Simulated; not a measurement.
# V_Si (0) in a 126-atom cell of Si3N4 (P6_3/m), part 2 of 2

One charge state (0) of a vacancy in Si3N4 (P6_3/m), run in a cell of 126 host atoms with 1 Si taken out.

Plane-wave PAW DFT, PBEsol and r2SCAN; relaxation and single points of a defect supercell.

So far. Step 3 (Single point): Under PBEsol at the first k-point of a 2×2×2 shifted mesh, the highest filled state is spin down, spread over 15 of 125 atoms, and the lowest empty one, 0.14 eV above it, is spin up, spread over 5 of 125 atoms.

### Step 3. Single point (continued)

Spin density in the ab plane at fractional z = 0.583, through the centre, with atoms of Si and N within 0.45 Å of it.

Values in units of 1e-1 e/Å³, 13 rows by 16 columns, each cell a mean:
```
 0.0  0.0  0.0  0.0  0.0  0.0  0.0  0.0  0.0  0.0  0.0  0.0  0.0  0.0  0.0  0.0
 0.0  0.0  0.0  0.0  0.0  0.0  0.0  0.0  0.0  0.0  0.0  0.0  0.0  0.0  0.0  0.0
 0.0  0.0  0.0  0.0  0.0  0.0  0.0  0.0  0.0 -0.1  0.0  0.0  0.0  0.0 -0.1  0.0
 0.0  0.0  0.0  0.0  0.0  0.0  0.0  0.0 -0.2  0.0  0.0  0.0  0.0  0.0  0.0  0.0
 0.0  0.0  0.0  0.0  0.0  0.0  0.0  0.0  0.0  0.0  0.0  0.0  0.0  0.0  0.0  0.0
 0.0  0.0  0.0  0.0  0.1  0.0  0.0  0.0  0.0  0.0  0.0  0.0  0.0  0.0  0.0  0.0
 0.0  0.0  0.1  2.4  1.3  0.0  0.0  0.0  0.0 -0.1  0.0  0.0  0.0  0.0  0.0  0.0
 0.0  0.1  2.4  2.1  0.3  0.7  0.4  0.0 -0.1 -0.1  0.0  0.0  0.0  0.0  0.1  0.0
 0.0  0.1  0.3  0.0  0.6  5.2  0.4  0.0  0.0  0.0  0.0  0.0  0.0  0.0  0.0  0.0
 0.0  0.0  0.0  0.0  0.4  1.2  0.1  0.0  0.0  0.0  0.0  0.0  0.0  0.0  0.0  0.0
 0.0  0.0  0.0  0.0  0.0  0.0  0.0  0.0  0.0  0.0  0.0  0.0  0.0  0.0  0.0  0.0
 0.0  0.0  0.0  0.4  0.2  0.0  0.0  0.0  0.0  0.0  0.0  0.0  0.0  0.0  0.0  0.0
 0.0  0.0  0.2  0.1  0.0  0.0  0.0  0.0  0.0  0.0  0.0  0.0  0.0  0.0  0.0  0.0
```
Columns run along a (13.2 Å), rows up along b (13.2 Å). Atoms in or near the plane, at fractional coordinates: Si at (0.02, 0.81), Si at (0.69, 0.14), Si at (0.19, 0.21), Si at (0.53, 0.88), Si at (0.86, 0.55), Si at (0.12, 0.65), Si at (0.46, 0.32), Si at (0.79, 0.98), N at (0.00, 0.67), N at (0.33, 0.33), N at (0.67, 0.00), N at (0.20, 0.44), N at (0.55, 0.12), N at (0.88, 0.79) and more.

Valence density in the ab plane at fractional z = 0.583, through the centre, with atoms of Si and N within 0.45 Å of it. It is the smooth field of the valence electrons, not physical close to the nuclei.

Ten even steps from '0' (0.0 e/Å³) to '9' (3.5 e/Å³), each cell a mean:
```
0000000000000000000001378631000000000
0000000000000000000001222100000000000
0000000000000000000000100000000000000
0000000012321000000011100000000123321
0000000279830000001355310000001489631
1110001598410000013898300000002686310
4421012331000000014763100000001221012
9831001100000000001110000000000000037
7420000000000000000000000000000000258
1100000000000000000000000000000001222
0000000000000000000000000000000000100
0000000111000000000002331000000011100
0000013674100000000148951000001245310
0000137972000000001389620000002699410
0000024310001221001332100000003674100
0000000000148852100100000000001110000
0000000001488631000000000000000000000
0000000012332100000000000000000000000
0000000001100000000000000000000000000
0000000111000000000123211000000002331
0000002454100000002699420000000148962
0000015995100000014885211111000279620
0000026752000000012211013542101232100
0000011110000000000000148962100110000
```
Columns run along a (13.2 Å), rows up along b (13.2 Å). Atoms in or near the plane, at fractional coordinates: Si at (0.02, 0.81), Si at (0.69, 0.14), Si at (0.19, 0.21), Si at (0.53, 0.88), Si at (0.86, 0.55), Si at (0.12, 0.65), Si at (0.46, 0.32), Si at (0.79, 0.98), N at (0.00, 0.67), N at (0.33, 0.33), N at (0.67, 0.00), N at (0.20, 0.44), N at (0.55, 0.12), N at (0.88, 0.79) and more.

Electrostatic potential energy in the ab plane at fractional z = 0.583, through the centre, with atoms of Si and N within 0.45 Å of it. With pseudopotentials it is smooth inside the atoms' cores, unlike the true potential.

Ten even steps from '0' (-38 eV) to '9' (14 eV), each cell a mean:
```
9999998889999999999877621352452589999
9998999999999999986423577863236899999
8767889999988899852542689887788999999
3224799986678998732336899999999875686
5525899720169998765544799999888400352
2368998401599999986101699999887213652
4478755668999999995226899999998788876
0154332589999999998888999999999999861
2542633799999999999999999999999887740
8742357999999999999999999999987422467
8877889999999999999999998889873452589
9999999888999999999997668899852335799
9999986214999999999950048999875543589
9999861027999999998610389999987200489
9999975689998678765567999999996225899
9999999999841045332379999999998888999
9999998877510352452589999999999889999
9999975323667863346899999999899999999
8898733633799887889999998766789999998
8998622347999999999875775322689998668
9998765435899999887300443633789951038
9999984003899999885114632347898720279
9999973147999999998788875458865567899
9999998888999999999999840026332278999
```
Columns run along a (13.2 Å; values clipped at the 3rd and 97th percentile), rows up along b (13.2 Å). Atoms in or near the plane, at fractional coordinates: Si at (0.02, 0.81), Si at (0.69, 0.14), Si at (0.19, 0.21), Si at (0.53, 0.88), Si at (0.86, 0.55), Si at (0.12, 0.65), Si at (0.46, 0.32), Si at (0.79, 0.98), N at (0.00, 0.67), N at (0.33, 0.33), N at (0.67, 0.00), N at (0.20, 0.44), N at (0.55, 0.12), N at (0.88, 0.79) and more.

### Step 4. Single point on the relaxed structure, r2SCAN

r2SCAN on the same structure is run to see how far the result rests on the functional, though not on the errors that semilocal functionals share; the sampling changes too, to one point at (¼, ¼, ¼), so differences hold both changes.

The sampling is now one point at (¼, ¼, ¼).

Input file q0_M2.r2scan/input.yaml:

```yaml
crystal:
  checkpoint: "../q0_M2.relax.run"
  host: checkpoint
basis:
  ecutwfc: 500
  xc_grid: 2
hamiltonian:
  xc: r2scan
  pseudopotentials: { kind: paw, paw: { folder: soft_1 } }
kpoints:
  mp_grid: { grid: [1, 1, 1], shift: [0.25, 0.25, 0.25] }
magnetization:
  spin_polarized: true
  initial_magnetization: 2
  spin_locking: { lock_magnetization: hard }
scf:
  occupations: { method: fermi_dirac, width: 0.01 }
  max_iter: 100
output:
  forces: true
  eigenvalues: true
  charged_corrections:
    epsilon: [4.29, 4.29, 4.37]
    static_epsilon: [8.29, 8.29, 8.25]
    defect_position: [0.352834, 0.473222, 0.583333]
checkpoint:
  write: "../q0_M2.r2scan.run"
  compress: false
  write_wavefunctions: false
  write_every: 100000
```

On the command line:

```sh
$ dft run input.yaml --threads 4 --pin off --max-ram 15073MiB --backend cpu --events-out ev --progress --plain --runs-dir out
```

Run time: 4.2 min. Hardware: 4 threads of Arm Neoverse V2, shared host; peak memory 6.7 GiB; 17 min of CPU time.

Under r2SCAN at one point at (¼, ¼, ¼) the largest force component on this structure is 0.93 eV/Å, so it isn't at rest in these settings. Filled and empty levels lie 0.49 eV apart, against 0.14 eV under PBEsol at the same k-points.

The largest moments in the atoms' spheres: N61 0.63, N66 0.48, N112 0.46, N70 -0.42, N118 0.07, N63 0.05 μB.

### Step 5. What came out

- charge: 0
- total moment: 2.00 μB, locked in the input
- energy gained in the first finished relaxation of this state as set up: 5.04 eV, from the randomly displaced start
- largest displacement from the ideal sites (PBEsol): 0.20 Å
- atoms nearest to the centre (PBEsol): N 1.78, N 1.81, N 1.84, N 1.84, Si 2.86, Si 2.90 Å
- highest filled state at the first k-point: spin down, spread over 15 of 125 atoms
- lowest empty state at the first k-point: 0.14 eV above it, spin up, spread over 5 of 125 atoms
- largest moment in an atom's sphere: 0.61 μB on N61
- largest contact hyperfine coupling: 30 MHz (14N, N61)
- largest moment in an atom's sphere: 0.63 μB on N61

What this shows: At charge 0 the cell relaxes by 5.04 eV from its start (a figure that depends in part on that start) in its first finished relaxation; after the last one (PBEsol) atoms stand up to 0.20 Å from the ideal sites; at the first k-point the highest filled state is spread over 15 of 125 atoms and the lowest empty one lies 0.14 eV above it. place-levels (PBEsol) holds charge 0 at 2 μB (lowest) and 0 μB (0.30 eV over the lowest), and puts (0/−1) at 0.16 eV above the valence top, with a gap of 4.19 eV. The energy fell by 5.038 eV from the randomly displaced start; against the sites as typed, N66 ends farthest off, by 0.20 Å, once the mean shift is taken out. Under PBEsol at a 2×2×2 shifted mesh the largest force component on this structure is 0.13 eV/Å, so it isn't at rest in these settings. Limits: the images are only 8.7 Å apart; PBEsol makes the gap too small and tends to spread out bound carriers; force components of up to 0.13 eV/Å remain in a run at the final settings.

[Logs are printed without paths, hosts, clocks, repeated set-up lines and the standing remarks that a program may print on its own settings, such as how far it seeks lower states.]

[Hosts, paths, dates, database ids (printed as entryN), source tags and the programs' standing remarks are cut or masked in the printed files.]

[A defect's name tells the site on which it was built; relaxed atoms can leave that site.]

[For some hosts the program warned that the k-mesh of the response run may be too coarse for force constants and the static dielectric constant; such warnings are not shown here.]
